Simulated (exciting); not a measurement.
# Core excitons at the Cu L₃ edge of Cu2O (Cuprite), part 3 of 3

How far do the exchange and direct terms reshape the Cu L₃ edge of Cu2O (Cuprite)?

exciting sodium; X-ray absorption, core-level Bethe-Salpeter equation, exchange and statically screened direct term, Tamm-Dancoff, all-electron LAPW+lo LDA.

So far. Step 6 (Exchange alone): Maxima (height): 2.0 eV (0.77) and 12.4 eV (0.31). The spectrum is that of the independent-particle run within 1 %. Step 7 (Ground state with other settings): Against the second ground state the total energy moves by 7760 meV an atom and the gap by -0.07 eV.

The database entry behind the starting cell differs from later determinations by our own check (0.1 to 0.3 % short, probably kX units), so it need not match the best structure at ambient conditions.

## (8) Another input

In this try the input is made faulty on purpose, to show what that does.

The input, input.xml:

```
<input>
  <title>Cu2O</title>
  <structure speciespath="." autormt="false" epslat="1.0e-5">
    <crystal>
      <basevect>8.0502332894 0.0000000000 0.0000000000</basevect>
      <basevect>0.0000000000 8.0502332894 0.0000000000</basevect>
      <basevect>0.0000000000 0.0000000000 8.0502332894</basevect>
    </crystal>
    <species speciesfile="Cu.xml" rmt="1.960">
      <atom coord="0.7500000000 0.2500000000 0.7500000000"/>
      <atom coord="0.7500000000 0.7500000000 0.2500000000"/>
      <atom coord="0.2500000000 0.7500000000 0.7500000000"/>
      <atom coord="0.2500000000 0.2500000000 0.2500000000"/>
    </species>
    <species speciesfile="O.xml" rmt="1.421">
      <atom coord="0.5000000000 0.5000000000 0.5000000000"/>
      <atom coord="0.0000000000 0.0000000000 0.0000000000"/>
    </species>
  </structure>
  <groundstate do="skip" xctype="LDA_PW" ngridk="4 4 4" rgkmax="3.5" gmaxvr="14" nempty="8" swidth="0.001" maxscl="100" epsengy="1e-5"/>
  <xs xstype="BSE" ngridk="4 4 4" ngridq="4 4 4" vkloff="0.097 0.273 0.493" rgkmax="3.5" nempty="32" gqmax="3" lmaxapwwf="5" lmaxemat="3" broad="0.01654" tevout="true">
    <energywindow intv="32.905 34.522" points="440"/>
    <screening screentype="full" nempty="54"/>
    <BSE xas="true" xasspecies="1" xasatom="1" xasedge="L3" bsetype="singlet" nstlxas="1 28"/>
    <qpointset>
      <qpoint>0 0 0</qpoint>
    </qpointset>
    <plan>
      <doonly task="xsgeneigvec"/>
      <doonly task="writepmatxs"/>
      <doonly task="scrgeneigvec"/>
      <doonly task="scrwritepmat"/>
      <doonly task="screen"/>
      <doonly task="scrcoulint"/>
    </plan>
  </xs>
</input>
```

The input, input.xml for the exchange start (cutoff and plan only):

```
  gqmax="2"
  <plan>
    <doonly task="exccoulint"/>
  </plan>
```

The input, input.xml for the last start (plan only):

```
  <plan>
    <doonly task="bse"/>
  </plan>
```

Command:

```
$ OMP_NUM_THREADS=1 mpirun -n 4 exciting
$ OMP_NUM_THREADS=1 mpirun -n 4 exciting
$ OMP_NUM_THREADS=4 exciting
```

Numbers of over 12 decimals in the logs are rounded to 6 here.

What it wrote:

```text
| EXCITING SODIUM started for task xsgeneigvec ( 301)                          =
One-shot GS runs for BSE calculations
One-shot GS runs for k+qmt/2 grids
Info(xsgeneigvec): Generating eigenvectors for Q-point      1
Info(xsgeneigvec): Generation of eigenvectors finished
| EXCITING SODIUM started for task writepmatxs ( 320)                          =
Info(writepmatxs): Momentum matrix elements finished
| EXCITING SODIUM started for task scrgeneigvec ( 401)                         =
One-shot GS runs for BSE calculations
One-shot GS runs for k+qmt/2 grids
Info(xsgeneigvec): Generating eigenvectors for Q-point      1
Using screening GS parameters.
Info(xsgeneigvec): Generation of eigenvectors finished
| EXCITING SODIUM started for task scrwritepmat ( 420)                         =
Info(writepmatxs): Momentum matrix elements finished
Info(scrwritepmat): Momentum matrix elements for screening finished
| EXCITING SODIUM started for task screen ( 430)                               =
Info(screenlauncher): Calculating screening for unshifted q-grid.
Info(screenlauncher): Number of q points:      10
Info(screenlauncher): lowest (partially)  unoccupied state:     41
Info(screenlauncher): highest (partially) occupied state  :     40
Info(screenlauncher): number of occupied states considered:   40
Info(screenlauncher): number of unoccupied states considered:   55
Info(screenlauncher): Starting loop over q-points
Info(screenlauncher): Screening for unshifted q-grid finished
Info(screenlauncher): Screening finished
| EXCITING SODIUM started for task scrcoulint ( 440)                           =
Info(scrcoulintlauncher): Setting up screened Coulomb interaction matrix W.
Info(scrcoulintlauncher): Using momentum transfer vectors from list :   1 to  1
Info(scrcoulintlauncher): Calculating screened Coulomb interaction matrix W
Info(scrcoulintlauncher): Momentum transfer list index: iqmt=  1
Info(scrcoulintlauncher): Momentum transfer: vqmtl=   0.000   0.000   0.000
Info(scrcoulintlauncher): Calculating RR block of W
Info(scrcoulint): Inspecting occupations...
Info(setranges_modxs): Number of non-reduced k-points:       64
Info(setranges_modxs): Number of states considered:       73
Info(setranges_modxs): Number of (partially) occupied states:       12
Info(setranges_modxs): Highest (partially) occupied states:       40
Info(setranges_modxs): Number of (partially) unoccupied states:       33
Info(setranges_modxs): Lowest (partially) unoccupied states:       41
Info(scrcoulint): Selecting transitions...
Info(select_transitions): Inspecting transitions in the  band interval:
  lowest occupied state:   7
  highest occupied state:  10
  lowest unoccupied state:  41
  highest unoccupied state:  68
  Opening gap with a scissor of:      0.000/H      0.000/eV
Info(select_transitions): Number of participating transitions:    7168
Info(scrcoulint): Size of file SCCLI will be about     0.388794 GB
Info(scrcoulint): Using q-grid
Info(scrcoulint): Number of reduced q-points:     10
Info(scrcoulint): Number of non-reduced q-points:     64
Info(scrcoulint): Calculating W(G1,G2,qr) fourier coefficients
Info(scrcoulint): Calculating W matrix elements
Info(scrcoulintlauncher): Screened coulomb interaction finished for iqmt=   1
| EXCITING SODIUM started for task exccoulint ( 441)                           =
Info(exccoulintlauncher): Setting up exchange interaction matrix V.
Info(exccoulintlauncher): Using momentum transfer vectors from list :   1 to  1
Info(exccoulintlauncher):Calculating exchange interaction matrix V
Info(exccoulintlauncher): Momentum transfer list index: iqmt=  1
Info(exccoulintlauncher): Momentum transfer: vqmtl=   0.000   0.000   0.000
Info(exccoulintlauncher): Calculating RR block of V
Info(exccoulint): Inspecting occupations...
Info(setranges_modxs): Number of non-reduced k-points:       64
Info(setranges_modxs): Number of states considered:       73
Info(setranges_modxs): Number of (partially) occupied states:       12
Info(setranges_modxs): Highest (partially) occupied states:       40
Info(setranges_modxs): Number of (partially) unoccupied states:       33
Info(setranges_modxs): Lowest (partially) unoccupied states:       41
Info(exccoulint): Selecting transitions...
Info(select_transitions): Inspecting transitions in the  band interval:
  lowest occupied state:   7
  highest occupied state:  10
  lowest unoccupied state:  41
  highest unoccupied state:  68
  Opening gap with a scissor of:      0.000/H      0.000/eV
Info(select_transitions): Number of participating transitions:    7168
Info(exccoulint): Size of file EXCLI will be about     0.388794 GB
Info(exccoulint): Generating plane wave matrix elements for momentum transfer iqmt=   1
  Timing (in seconds)	   :     432.855
Info(exccoulint): Generating V matrix elements
Info(exccoulint): Zeroing Coulomb potential at G+qmt index:  1
Info(exccoulintlauncher): Exchange interaction finished for iqmt=   1
| EXCITING SODIUM started for task bse ( 445)                                  =
Info(bselauncher): Init time:    0.483236
Info(bselauncher): Setting up and diagonalizing BSE Hamiltonian.
Info(bselauncher): Using momentum transfer vectors from list :   1 to  1
Info(bselauncher): Distributing qmt-points over   1 processes.
Info(bselauncher): BSE type: singlet
Info(bselauncher): Momentum transfer list index: iqmt=  1
Info(bselauncher): Momentum transfer: vqmtl=   0.000   0.000   0.000
Info(bse): Inspecting occupations...
Info(setranges_modxs): Number of non-reduced k-points:       64
Info(setranges_modxs): Number of states considered:       73
Info(setranges_modxs): Number of (partially) occupied states:       12
Info(setranges_modxs): Highest (partially) occupied states:       40
Info(setranges_modxs): Number of (partially) unoccupied states:       33
Info(setranges_modxs): Lowest (partially) unoccupied states:       41
Info(select_transitions): Inspecting transitions in the  band interval:
  lowest occupied state:   7
  highest occupied state:  10
  lowest unoccupied state:  41
  highest unoccupied state:  68
  Opening gap with a scissor of:      0.000/H      0.000/eV
Info(select_transitions): Number of participating transitions:    7168
Info(bse): Selecting transitions...
Warning(init2/xs): input%xs%gqmax >= gkmax:    3.000000000       2.463054187
```

Elapsed: 16 min, on 4 MPI ranks of Arm Neoverse V2, shared host.

The run was cut off at its time limit.

What this input changed: basis cutoff rgkmax from 7 to 3.5.

## (9) The levels of theory side by side

| level | curve passes 0.15 (eV) | highest maximum (eV) | its height |
| --- | --- | --- | --- |
| IP | -0.1 | 2.0 | 0.77 |
| RPA | -0.1 | 2.0 | 0.77 |
| singlet | -1.5 | -0.3 | 1.00 |

| E (eV) | IP | RPA | singlet |
| --- | --- | --- | --- |
| -4.0 | 0.01 | 0.01 | 0.03 |
| -3.0 | 0.02 | 0.02 | 0.04 |
| -2.0 | 0.03 | 0.03 | 0.09 |
| -1.0 | 0.06 | 0.06 | 0.32 |
| 0.0 | 0.18 | 0.18 | 0.89 |
| 1.0 | 0.56 | 0.56 | 0.60 |
| 2.0 | 0.77 | 0.77 | 0.42 |
| 3.0 | 0.54 | 0.54 | 0.34 |
| 4.0 | 0.40 | 0.40 | 0.33 |
| 5.0 | 0.34 | 0.34 | 0.28 |
| 6.0 | 0.28 | 0.28 | 0.23 |
| 7.0 | 0.25 | 0.25 | 0.22 |
| 8.0 | 0.24 | 0.24 | 0.20 |
| 9.0 | 0.18 | 0.18 | 0.16 |
| 10.0 | 0.17 | 0.17 | 0.18 |
| 11.0 | 0.17 | 0.17 | 0.22 |
| 12.0 | 0.28 | 0.28 | 0.34 |
| 13.0 | 0.29 | 0.29 | 0.27 |
| 14.0 | 0.25 | 0.25 | 0.24 |
| 15.0 | 0.25 | 0.25 | 0.22 |
| 16.0 | 0.21 | 0.21 | 0.19 |
| 17.0 | 0.20 | 0.20 | 0.21 |
| 18.0 | 0.22 | 0.22 | 0.24 |
| 19.0 | 0.24 | 0.24 | 0.27 |

## (10) What came out

```json
{
 "absorber and edge": "Cu L₃, atom 1",
 "surroundings": "2 O at 1.84 Å (linear, site symmetry -3m)",
 "first bright state": "-0.34 eV from the Kohn–Sham onset, on this mesh",
 "highest maximum": "-0.3 eV",
 "cost of the BSE run": "25 min on 4 MPI ranks of Arm Neoverse V2, shared host; the last task ran on as many threads"
}
```

In words: Is a core exciton bound? Undecided on this mesh: the first bright state (over 5 % of the brightest) lies at -0.34 eV from the Kohn–Sham onset and at -0.52 eV from the lowest bare transition of its own mesh. Exchange alone changes the independent-particle spectrum by 0.4 % r.m.s. With 64 k points the binding energies are rough, and fine structure above the first lines is partly noise of the mesh. The kernel cutoff is low for a compact core orbital, so the effect of exchange is a lower bound. The zero comes from the unshifted 4×4×4 ground-state mesh; it is exact only where the band minimum lies on that mesh. The conduction states carry no spin here, so the exchange coupling to the spinor core hole is only partly held. This core level is treated alone, with no coupling to its spin–orbit partner. The Kohn–Sham onset, 907 eV, is no photon energy (tabulated edge of the element: 932.7 eV): the scale needs a rigid shift. Bands and screening come from semilocal DFT, whose small gap overscreens. Vibrations and energy-dependent lifetimes are left out. The structure is a published determination, not relaxed.

[Banner, clock and machine lines of the logs are left out without a mark of their own.]

[Logs are printed without paths, hosts, clocks, repeated set-up lines and the standing remarks that a program may print on its own settings, such as how far it seeks lower states.]

[Hosts, paths, dates, database ids (printed as entryN), source tags and the programs' standing remarks are cut or masked in the printed files.]
